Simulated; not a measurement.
# FeS2 (Marcasite): the gap up the ladder of methods, part 2 of 2

Aim: the gap of FeS2 (Marcasite) at several levels of theory on one structure, with the time that each takes.

Density functionals, hybrids and G0W0, plane waves, PAW. Known limits of the many-body steps: finite bands, screening cutoff and k mesh; no spin-orbit coupling in G0W0; no spin polarisation.

So far. Step 5 (PBE0 on the 4×4×4 mesh): Over mesh and listed points the gap is 2.820 eV, from k = (0.400, 0.000, 0.000) to k = (0.000, 0.250, 0.000). The least direct gap found is 3.510 eV, at k = Γ. On the 4×4×4 mesh alone the same run gives 3.000 eV, so that mesh misses an edge of PBE0: 3.000 − 2.820 = +0.180 eV. PBE0 against HSE06: 2.820 − 2.119 = +0.701 eV, with the same mesh, files and cutoff, and both edges at the same k points.

The database entry behind the starting cell differs from later determinations by our own check (an axis about 0.6 % short against later determinations), so it need not match the best structure at ambient conditions.

In doubt: one-shot GW on d or f shells is unsure (steps 7, 8, 9), so the values of those runs are not to be relied on; masses and optical values from hybrid runs of this build are listed as unsure (step 8), which bears on the screening that GW takes from such a start.

## Step 7: G0W0@PBE, 4×4×6 mesh, 638 empty bands, screening to 230 eV

G0W0 replaces the xc potential by a self-energy built once from the orbitals of the start. Levels are corrected in the window of bands that the input names, at points of the mesh.

This step: G0W0 on PBE, plane waves, PAW.

File input.yaml:

```yaml
crystal:
  lattice:
    - [4.44, 0.0, 0.0]
    - [0.0, 5.39, 0.0]
    - [0.0, 0.0, 3.37]
  atoms:
    - { symbol: Fe, position: [0.0, 0.0, 0.0] }
    - { symbol: Fe, position: [0.5, 0.5, 0.5] }
    - { symbol: S, position: [0.203, 0.375, 0.0] }
    - { symbol: S, position: [0.297, 0.875, 0.5] }
    - { symbol: S, position: [0.797, 0.625, 0.0] }
    - { symbol: S, position: [0.703, 0.125, 0.5] }
kpoints:
  mp_grid: { grid: [4, 4, 6] }
hamiltonian:
  xc: pbe
scf:
  occupations: { method: fixed }
gw:
  n_empty_bands: 638
  ecut_chi: 230.0
  qp_bands: [v2, c2]
  qp_kpoints: band_edges
  screening: { model: contour_deformation }
```

Run with:

```console
$ dft run input.yaml --threads 3 --pin off --max-ram 92160MiB --backend cuda --events-out ev --progress --plain --runs-dir out --devices 1 --max-vram 13GiB  # rebuilt from the run's record
```

Numbers of over 12 decimals in the logs are rounded to 6 here.

The log of the run:

```text
GPUs: using 1 of 1 available (devices: 1).
[...]
GPU FFT provider: cuFFT
GPU libraries: cuBLAS 13.8.2, cuFFT 12.4.0, cuSOLVER 12.3.4
Crystal: 6 atoms, lattice volume = 80.649 Å³
Basis set: ecut = 420 eV, 1587 PW (Γ)
Bands: 34, of which v1, the nominal top of the filled ones, is band 28 counted from 1 (27 counted from 0)
Symmetry: 8 space group operations
[...]
k-points: 36 of 96
[...]
1    30     14.2248   -24.5810    -4.3818   -29.6184  0.6650    14.8937    14.8805  root
[...]
35    27     12.3421   -36.1693     6.5625   -30.1644  0.6271    12.8885    12.8996  root
    35    28     12.3421   -36.1693     6.5625   -30.1644  0.6271    12.8885    12.8996  root
    35    29     14.2805   -15.4721    -3.7685   -19.4299  0.7245    14.4704    14.4698  root
    35    30     14.2805   -15.4721    -3.7685   -19.4299  0.7245    14.4704    14.4698  root
[key lines of the parts left out:]
SCF converged after 8 iterations
Free energy (F): -12572.406129 eV
Fermi energy:    12.659727 eV
```

Wall time 3.3 min (1 × NVIDIA H100 80GB HBM3 (shared by 6 runs) with 3 threads of AMD EPYC 7R13 (Zen 3), shared host); peak memory 4.2 GiB.

Numbers from this step:

```
bands summed                                    : 666
RPA ε∞ on this mesh (eigenvalues)               : 18.00, 19.92, 20.76
plane waves in the screening matrix             : 631
G0W0 gap over the corrected points              : 0.7082 eV
k of the valence top                            : 0, 0, 0.3333
k of the conduction bottom                      : 0, 0, 0
starting gap on the mesh                        : 0.9165 eV
Z at the valence top                            : 0.6442
Z at the conduction bottom                      : 0.7524
least direct G0W0 gap over the corrected points : 1.056 eV
```

Over all 36 irreducible mesh points the G0W0 gap is 0.708 eV, from k = (0.000, 0.000, 0.333) to k = Γ. The PBE gap of this run on the mesh is 0.916 eV. Other states bound it: the two that bound the G0W0 gap lie 1.262 eV apart in PBE, so state for state the correction is 0.708 − 1.262 = −0.554 eV, while gap against gap it is 0.708 − 0.916 = −0.208 eV.

## Step 8: G0W0@HSE06, 4×4×6 mesh, 638 empty bands, screening to 230 eV

This step: G0W0 on HSE06, plane waves, PAW.

input.yaml, as its differences from that of step 7:

```diff
@@ -15,3 +15,3 @@
 hamiltonian:
-  xc: pbe
+  xc: hse06
 scf:
```

The log of the run:

```text
GPUs: using 1 of 1 available (devices: 1).
[...]
GPU FFT provider: cuFFT
GPU libraries: cuBLAS 13.8.2, cuFFT 12.4.0, cuSOLVER 12.3.4
Crystal: 6 atoms, lattice volume = 80.649 Å³
Basis set: ecut = 420 eV, 1587 PW (Γ)
Bands: 34, of which v1, the nominal top of the filled ones, is band 28 counted from 1 (27 counted from 0)
Symmetry: 8 space group operations
[...]
k-points: 36 of 96
[...]
1    29     14.2780   -15.1615    -3.4070   -18.7275  0.7770    14.4371    14.4368  root
     1    30     15.1286   -21.6089    -5.9274   -27.7650  0.7213    15.3580    15.3573  root
[...]
35    27     10.8197   -31.7882     4.7477   -28.1026  0.7137    11.8654    11.8817  root
    35    28     10.8197   -31.7882     4.7477   -28.1026  0.7137    11.8654    11.8817  root
    35    29     14.5687   -13.5211    -3.9273   -17.5082  0.7813    14.6286    14.6286  root
    35    30     14.5687   -13.5211    -3.9273   -17.5082  0.7813    14.6286    14.6286  root
[key lines of the parts left out:]
Free energy (F): -12570.585031 eV
Fermi energy:    11.733568 eV
```

Wall time 6.2 min (1 × NVIDIA H100 80GB HBM3 (shared by 6 runs) with 3 threads); peak memory 4.4 GiB.

Numbers from this step:

```
bands summed                                    : 666
RPA ε∞ on this mesh (eigenvalues)               : 8.084, 9.358, 10.02
plane waves in the screening matrix             : 631
G0W0 gap over the corrected points              : 1.562 eV
k of the valence top                            : 0, 0, 0.1667
k of the conduction bottom                      : 0, 0.25, 0
starting gap on the mesh                        : 2.280 eV
Z at the valence top                            : 0.7131
Z at the conduction bottom                      : 0.7881
least direct G0W0 gap over the corrected points : 1.600 eV
```

Over all 36 irreducible mesh points the G0W0 gap is 1.562 eV, from k = (0.000, 0.000, 0.167) to k = (0.000, 0.250, 0.000). The HSE06 gap of this run on the mesh is 2.280 eV. Other states bound it: the two that bound the G0W0 gap lie 2.666 eV apart in HSE06, so state for state the correction is 1.562 − 2.666 = −1.104 eV, while gap against gap it is 1.562 − 2.280 = −0.718 eV. G0W0@HSE06 against G0W0@PBE with 666 bands: 1.562 − 0.708 = +0.854 eV. Mesh, set of files and cutoffs are the same, but the valence top and conduction bottom lie at other k points, so this need not be the shift of one pair of states.

## Step 9: G0W0@LDA, 4×4×6 mesh, 638 empty bands, screening to 230 eV

This step: G0W0 on LDA, plane waves, PAW.

input.yaml, as its differences from that of step 8:

```diff
@@ -15,3 +15,3 @@
 hamiltonian:
-  xc: hse06
+  xc: lda
 scf:
```

The log of the run:

```text
GPUs: using 1 of 1 available (devices: 1).
[...]
GPU FFT provider: cuFFT
GPU libraries: cuBLAS 13.8.2, cuFFT 12.4.0, cuSOLVER 12.3.4
Crystal: 6 atoms, lattice volume = 80.649 Å³
Basis set: ecut = 420 eV, 1587 PW (Γ)
Bands: 34, of which v1, the nominal top of the filled ones, is band 28 counted from 1 (27 counted from 0)
Symmetry: 8 space group operations
[...]
k-points: 36 of 96
[...]
1    30     13.9049   -24.7676    -4.2945   -29.8940  0.6637    14.7622    14.7369  root
[...]
35    27     12.1068   -35.8942     6.3249   -30.2984  0.6249    12.8168    12.8360  root
    35    28     12.1068   -35.8942     6.3249   -30.2984  0.6249    12.8168    12.8360  root
    35    29     13.9912   -15.5775    -3.8528   -19.7903  0.7217    14.3540    14.3511  root
    35    30     13.9912   -15.5775    -3.8528   -19.7903  0.7217    14.3540    14.3511  root
[key lines of the parts left out:]
SCF converged after 9 iterations
Free energy (F): -12322.685309 eV
Fermi energy:    12.417645 eV
```

Run time: 2.8 min. Hardware: 1 × NVIDIA H100 80GB HBM3 (shared by 6 runs) with 3 threads; peak memory 4.1 GiB; 5.4 min of CPU time.

This step gave:

- bands summed: 666
- RPA ε∞ on this mesh (eigenvalues): 19.66, 21.36, 22.23
- plane waves in the screening matrix: 631
- G0W0 gap over the corrected points: 0.6553 eV
- k of the valence top: 0, 0, 0.3333
- k of the conduction bottom: 0, 0, 0
- starting gap on the mesh: 0.7828 eV
- Z at the valence top: 0.6429
- Z at the conduction bottom: 0.7505
- least direct G0W0 gap over the corrected points: 1.035 eV

Over all 36 irreducible mesh points the G0W0 gap is 0.655 eV, from k = (0.000, 0.000, 0.333) to k = Γ. The LDA gap of this run on the mesh is 0.783 eV. Other states bound it: the two that bound the G0W0 gap lie 1.211 eV apart in LDA, so state for state the correction is 0.655 − 1.211 = −0.556 eV, while gap against gap it is 0.655 − 0.783 = −0.128 eV. G0W0@LDA against G0W0@PBE with 666 bands: 0.655 − 0.708 = −0.053 eV, with the same mesh, files and cutoffs, and both edges at the same k points.

## Step 10: Gap and time by level

Each gap is the least one over the points named; times are wall times on shared hosts, not benchmarks. A G0W0 time includes the run's own self-consistent start. Runs with listed points see these and the mesh alone, so an edge that moves elsewhere is missed. Rows marked * are further runs, not shown as steps, whose inputs differ from the G0W0 step on the same start in the columns given; solver thresholds can differ too.

| level | mesh | files, cutoff | bands summed, screening | points | gap (eV) | valence top | conduction bottom | least direct gap (eV) | time |
| --- | --- | --- | --- | --- | --- | --- | --- | --- | --- |
| LDA | 6×4×8 | soft_2 PAW, 420 eV | - | mesh and listed points | 0.689 | (0.400, 0.000, 0.000) | (0.000, 0.500, 0.500) | 1.060 | 6.1 s |
| PBE | 6×4×8 | soft_2 PAW, 420 eV | - | mesh and path | 0.822 | (0.400, 0.000, 0.000) | (0.000, 0.500, 0.500) | 1.194 | 9.8 s |
| HSE06 | 4×4×4 | soft_2 PAW, 420 eV | - | mesh and listed points | 2.119 | (0.400, 0.000, 0.000) | (0.000, 0.250, 0.000) | 2.785 | 40 s |
| PBE0 | 4×4×4 | soft_2 PAW, 420 eV | - | mesh and listed points | 2.820 | (0.400, 0.000, 0.000) | (0.000, 0.250, 0.000) | 3.510 | 23 s |
| DDH-PBE0 | 4×4×4 | soft_2 PAW, 420 eV | - | mesh and listed points | 1.266 | (0.400, 0.000, 0.000) | (0.000, 0.500, 0.500) | 1.699 | 49 s |
| G0W0@PBE* | 4×4×6 | soft_2 PAW, 420 eV | 132, 69 eV | all 36 irreducible mesh points | 0.981 | (0.250, 0.000, 0.167) | Γ | 1.202 | 27 s |
| G0W0@PBE* | 4×4×6 | soft_2 PAW, 420 eV | 324, 138 eV | all 36 irreducible mesh points | 0.763 | (0.000, 0.000, 0.333) | Γ | 1.103 | 58 s |
| G0W0@PBE | 4×4×6 | soft_2 PAW, 420 eV | 666, 230 eV | all 36 irreducible mesh points | 0.708 | (0.000, 0.000, 0.333) | Γ | 1.056 | 3.3 min |
| G0W0@PBE* | 4×2×4 | soft_2 PAW, 420 eV | 324, 138 eV | all 18 irreducible mesh points | 0.749 | (0.250, 0.000, 0.250) | Γ | 1.120 | 25 s |
| G0W0@HSE06 | 4×4×6 | soft_2 PAW, 420 eV | 666, 230 eV | all 36 irreducible mesh points | 1.562 | (0.000, 0.000, 0.167) | (0.000, 0.250, 0.000) | 1.600 | 6.2 min |
| G0W0@LDA | 4×4×6 | soft_2 PAW, 420 eV | 666, 230 eV | all 36 irreducible mesh points | 0.655 | (0.000, 0.000, 0.333) | Γ | 1.035 | 2.8 min |

## Step 11: Summary of results

```
LDA, over mesh and listed points                                 : 0.689 eV
PBE, over mesh and path                                          : 0.822 eV
HSE06, over mesh and listed points                               : 2.119 eV
PBE0, over mesh and listed points                                : 2.820 eV
DDH-PBE0, over mesh and listed points                            : 1.266 eV
G0W0@PBE (666 bands, 4×4×6), over all 36 irreducible mesh points : 0.708 eV
G0W0@HSE06, over all 36 irreducible mesh points                  : 1.562 eV
G0W0@LDA, over all 36 irreducible mesh points                    : 0.655 eV
known limits                                                     : finite bands, screening cutoff and k mesh; no spin-orbit coupling in G0W0; no spin polarisation
```

The rows run from 0.655 eV (G0W0@LDA) to 2.820 eV (PBE0). They differ in mesh, bands and screening cutoff of G0W0 and the points over which the gap was sought as well as in level, so only pairs that share these are like for like. PBE against LDA: 0.822 − 0.689 = +0.133 eV, with the same mesh, files and cutoff, and both edges at the same k points. PBE0 against HSE06: 2.820 − 2.119 = +0.701 eV, with the same mesh, files and cutoff, and both edges at the same k points. G0W0@LDA against G0W0@PBE with 666 bands: 0.655 − 0.708 = −0.053 eV, with the same mesh, files and cutoffs, and both edges at the same k points. The dielectric-dependent hybrid took 0.050 of exact exchange, against 0.25 in PBE0. G0W0@PBE (666 bands, 4×4×6) moves the gap of its own start on the mesh by 0.708 − 0.916 = −0.208 eV, with other states at the edges (they lie 1.262 eV apart at the start). Over mesh and path, PBE puts the valence top at k = (0.400, 0.000, 0.000), where no G0W0 correction was computed. The G0W0 gap over the whole zone is therefore not known from this run; at its settings it can only be equal to or under the 0.708 eV found, and no correction is carried over from another point. For the start itself the gap is 0.822 eV over mesh and path and 0.916 eV on the mesh of the G0W0 run, in runs that differ in mesh (6×4×8 and 4×4×6). G0W0@HSE06 moves the gap of its own start on the mesh by 1.562 − 2.280 = −0.718 eV, with other states at the edges (they lie 2.666 eV apart at the start). Over mesh and listed points, HSE06 puts the valence top at k = (0.400, 0.000, 0.000), where no G0W0 correction was computed. The G0W0 gap over the whole zone is therefore not known from this run; at its settings it can only be equal to or under the 1.562 eV found, and no correction is carried over from another point. For the start itself the gap is 2.119 eV over mesh and listed points and 2.280 eV on the mesh of the G0W0 run, in runs that differ in mesh (4×4×4 and 4×4×6). G0W0@LDA moves the gap of its own start on the mesh by 0.655 − 0.783 = −0.128 eV, with other states at the edges (they lie 1.211 eV apart at the start). Over mesh and listed points, LDA puts the valence top at k = (0.400, 0.000, 0.000), where no G0W0 correction was computed. The G0W0 gap over the whole zone is therefore not known from this run; at its settings it can only be equal to or under the 0.655 eV found, and no correction is carried over from another point. For the start itself the gap is 0.689 eV over mesh and listed points and 0.783 eV on the mesh of the G0W0 run, in runs that differ in mesh (6×4×8 and 4×4×6). For G0W0@PBE: from 132 bands and 69 eV to 666 bands and 230 eV the gap moves by 0.708 − 0.981 = −0.273 eV (rung by rung 0.981, 0.763, 0.708 eV); bands and screening cutoff rise together, so their parts are not told apart. The states that bound the gap change along the series, so no limit is drawn and it is not known. The other G0W0 rows are shown at one basis each (666 bands), so their distance from the limit is not known here. With the 4×2×4 mesh in place of the 4×4×6 mesh and all else as in the G0W0@PBE row with 324 bands, the gap differs by 0.749 − 0.763 = −0.014 eV, and that of the start by 0.899 − 0.916 = −0.017 eV; an edge lies at another k point, so this need not be the shift of one pair of states. The G0W0 runs are scalar-relativistic. The runs have no spin polarisation, and the cell holds Fe; whether a magnetic state lies lower is not shown here. Where d states form a band edge, one-shot GW is known to depend on its start; the orbital character of the edges was not analysed here. G0W0@PBE runs of this series with other atomic data on the same mesh, not shown as steps, give 0.867 eV (hard PAW, 844 eV, 974 bands, screening to 299 eV); where bands and cutoffs differ too, the part of the files is not isolated.

[Paths, hosts, dates, memory and timing lines, banners, echoed tables and standing remarks are left out of the program output.]

[Logs are printed without paths, hosts, clocks, repeated set-up lines and the standing remarks that a program may print on its own settings, such as how far it seeks lower states.]

[Runs of the session that timed out or met a known fault of the program may be left out.]

[Cells called generated may have been cut or substituted from an entry of the Crystallography Open Database or the Materials Project.]

[Hosts, paths, dates, database ids (printed as entryN), source tags and the programs' standing remarks are cut or masked in the printed files.]

[Where an RPA ε∞ is given, it is that of the G0W0 mesh and is not shown converged in it. Names of k-points follow the symmetry that the program found, which can be lower than the space group named. Band edges on a path are those of the sampled points; other points can move an edge, and change direct to indirect where valleys lie close.]

[Hybrid gaps are those of their k-mesh and are not shown converged in it.]
